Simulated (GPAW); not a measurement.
# Collinear magnetic orders of NiI2 with GPAW

Does NiI2 prefer parallel or opposed moments, or none?

Calculated with GPAW 26.7.0; PBE with U = 6 eV on Ni d; plane waves with GPAW's PAW setups, scalar-relativistic.

The database entry behind the starting cell differs from later determinations by our own check (an axis about 0.9 % short against later determinations), so it need not match the best structure at ambient conditions.

### Step 1. The starting structure

The structure is trigonal, space group R-3m (No. 166). The conventional cell has a = 3.892 Å, b = 3.892 Å, c = 19.634 Å, α = 90.00°, β = 90.00°, γ = 120.00°. Nearest to Ni lie 6 I at 2.78 Å. Nearest to I lie 3 Ni at 2.78 Å. Farther neighbours and most contacts between anions are not listed.

### Step 2. Run 1 (ferro +)

Parallel moments need no larger cell; this start tests for a ferromagnetic state only. A Hubbard term is added for the open shell, at a value in common use.

Input file order1.py:

```python
import json
import numpy as np
from ase import Atoms
from ase.parallel import paropen, parprint
from gpaw import GPAW

atoms = Atoms(['Ni', 'I', 'I'],
    cell=[[1.946, 1.12352362, 6.54466667],
         [-1.946, 1.12352362, 6.54466667],
         [0.0, -2.24704725, 6.54466667]],
    scaled_positions=[[0.0, 0.0, 0.0],
         [0.25, 0.25, 0.25],
         [0.75, 0.75, 0.75]],
    pbc=True,
    magmoms=[2.0, 0.0, 0.0])
atoms.calc = GPAW(mode={'name': 'pw', 'ecut': 550},
    xc='PBE',
    kpts={'size': (10, 10, 10), 'gamma': True},
    occupations={'name': 'fermi-dirac', 'width': 0.1},
    convergence={'density': 1e-05, 'energy': 1e-05},
    maxiter=200,
    setups={'Ni': ':d,6.0'},
    symmetry={'tolerance': 1e-4},
    txt='order1.txt')
e = atoms.get_potential_energy(force_consistent=True)
res = {'free_energy': e, 'energy_sigma0': atoms.get_potential_energy(), 'fermi_energy': atoms.calc.get_fermi_level()}
res['moments'] = atoms.get_magnetic_moments().tolist()
res['total'] = atoms.get_magnetic_moment()
parprint('site moments (muB):', np.round(res['moments'], 3))
parprint(f"total moment: {res['total']:.3f} muB")
parprint(f'free energy: {e:.6f} eV')
atoms.calc.write('order1.gpw')
with paropen('results.json', 'w') as f:
    json.dump(res, f)
```

Launch:

```sh
$ OMP_NUM_THREADS=1 mpirun -n 4 gpaw python order1.py > order1.log
```

This order needs a doubled cell of 6 atoms. Its mesh is chosen so that both cells sample the same points.

Input file order2.py:

```python
import json
import numpy as np
from ase import Atoms
from ase.parallel import paropen, parprint
from gpaw import GPAW

atoms = Atoms(['Ni', 'Ni', 'I', 'I', 'I', 'I'],
    cell=[[1.946, 1.12352362, 6.54466667],
         [-1.946, 1.12352362, 6.54466667],
         [0.0, -4.4940945, 13.08933333]],
    scaled_positions=[[0.0, 0.0, 0.0],
         [0.0, 0.0, 0.5],
         [0.25, 0.25, 0.125],
         [0.25, 0.25, 0.625],
         [0.75, 0.75, 0.375],
         [0.75, 0.75, 0.875]],
    pbc=True,
    magmoms=[2.0, -2.0, 0.0, 0.0, 0.0, 0.0])
atoms.calc = GPAW(mode={'name': 'pw', 'ecut': 550},
    xc='PBE',
    kpts={'size': (10, 10, 5), 'gamma': True},
    occupations={'name': 'fermi-dirac', 'width': 0.1},
    convergence={'density': 1e-05, 'energy': 1e-05},
    maxiter=200,
    setups={'Ni': ':d,6.0'},
    symmetry={'tolerance': 1e-4},
    txt='order2.txt')
e = atoms.get_potential_energy(force_consistent=True)
res = {'free_energy': e, 'energy_sigma0': atoms.get_potential_energy(), 'fermi_energy': atoms.calc.get_fermi_level()}
res['moments'] = atoms.get_magnetic_moments().tolist()
res['total'] = atoms.get_magnetic_moment()
parprint('site moments (muB):', np.round(res['moments'], 3))
parprint(f"total moment: {res['total']:.3f} muB")
parprint(f'free energy: {e:.6f} eV')
atoms.calc.write('order2.gpw')
with paropen('results.json', 'w') as f:
    json.dump(res, f)
```

Input file nospin.py:

```python
import json
import numpy as np
from ase import Atoms
from ase.parallel import paropen, parprint
from gpaw import GPAW

atoms = Atoms(['Ni', 'I', 'I'],
    cell=[[1.946, 1.12352362, 6.54466667],
         [-1.946, 1.12352362, 6.54466667],
         [0.0, -2.24704725, 6.54466667]],
    scaled_positions=[[0.0, 0.0, 0.0],
         [0.25, 0.25, 0.25],
         [0.75, 0.75, 0.75]],
    pbc=True)
atoms.calc = GPAW(mode={'name': 'pw', 'ecut': 550},
    xc='PBE',
    kpts={'size': (10, 10, 10), 'gamma': True},
    occupations={'name': 'fermi-dirac', 'width': 0.1},
    convergence={'density': 1e-05, 'energy': 1e-05},
    maxiter=200,
    setups={'Ni': ':d,6.0'},
    symmetry={'tolerance': 1e-4},
    txt='nospin.txt')
e = atoms.get_potential_energy(force_consistent=True)
res = {'free_energy': e, 'energy_sigma0': atoms.get_potential_energy(), 'fermi_energy': atoms.calc.get_fermi_level()}
parprint(f'free energy: {e:.6f} eV')
atoms.calc.write('nospin.gpw')
with paropen('results.json', 'w') as f:
    json.dump(res, f)
```

**Question.** What will these runs give for the largest site moment?

The site moments add up to 1.85 μB, near the cell's 2.00 μB; the rest lies between the atoms. Symmetry leaves 2 kinds of site among the 3 atoms, and equivalent atoms carry values of equal size. The lowest state found is ferromagnetic, reached from the start ferro +, with moments up to 1.66 μB.

* lowest state found: ferromagnetic (started as ferro +)
* largest site moment: 1.66 μB
* next state: antiferromagnetic, 0.870 meV a seeded atom higher
* run without spin seeds, over the lowest: 1963 meV a seeded atom

The two lowest states lie so close that the mesh, the functional or spin–orbit coupling could swap them. Under a U a spinless open shell is left with part-filled orbitals, which the U penalises, so its energy is no clean measure of what the moments gain. This is the lowest of 3 finished starts, no proof of the ground state.

Measured cost of this study's runs, whether or not they are used above (GPAW, whole script, PBE+U, NiI2, cutoff 550 eV), all on 4 MPI ranks of Arm Neoverse V2, shared host:

| atoms | k-mesh | runs | wall time |
| --- | --- | --- | --- |
| 3 | 10×10×10 | 2 | 66 s to 2.8 min each |
| 6 | 10×10×5 | 1 | 18 min |

[Logs and program files are shortened in this print: banners, set-up blocks, solver, clock and traceback lines can be left out without a mark of their own.]

[Logs are printed without paths, hosts, clocks, repeated set-up lines and the standing remarks that a program may print on its own settings, such as how far it seeks lower states.]

[Hosts, paths, dates, database ids (printed as entryN), source tags and the programs' standing remarks are cut or masked in the printed files.]

[Where a cell is said to come from a database of computed structures, the database is the Materials Project.]
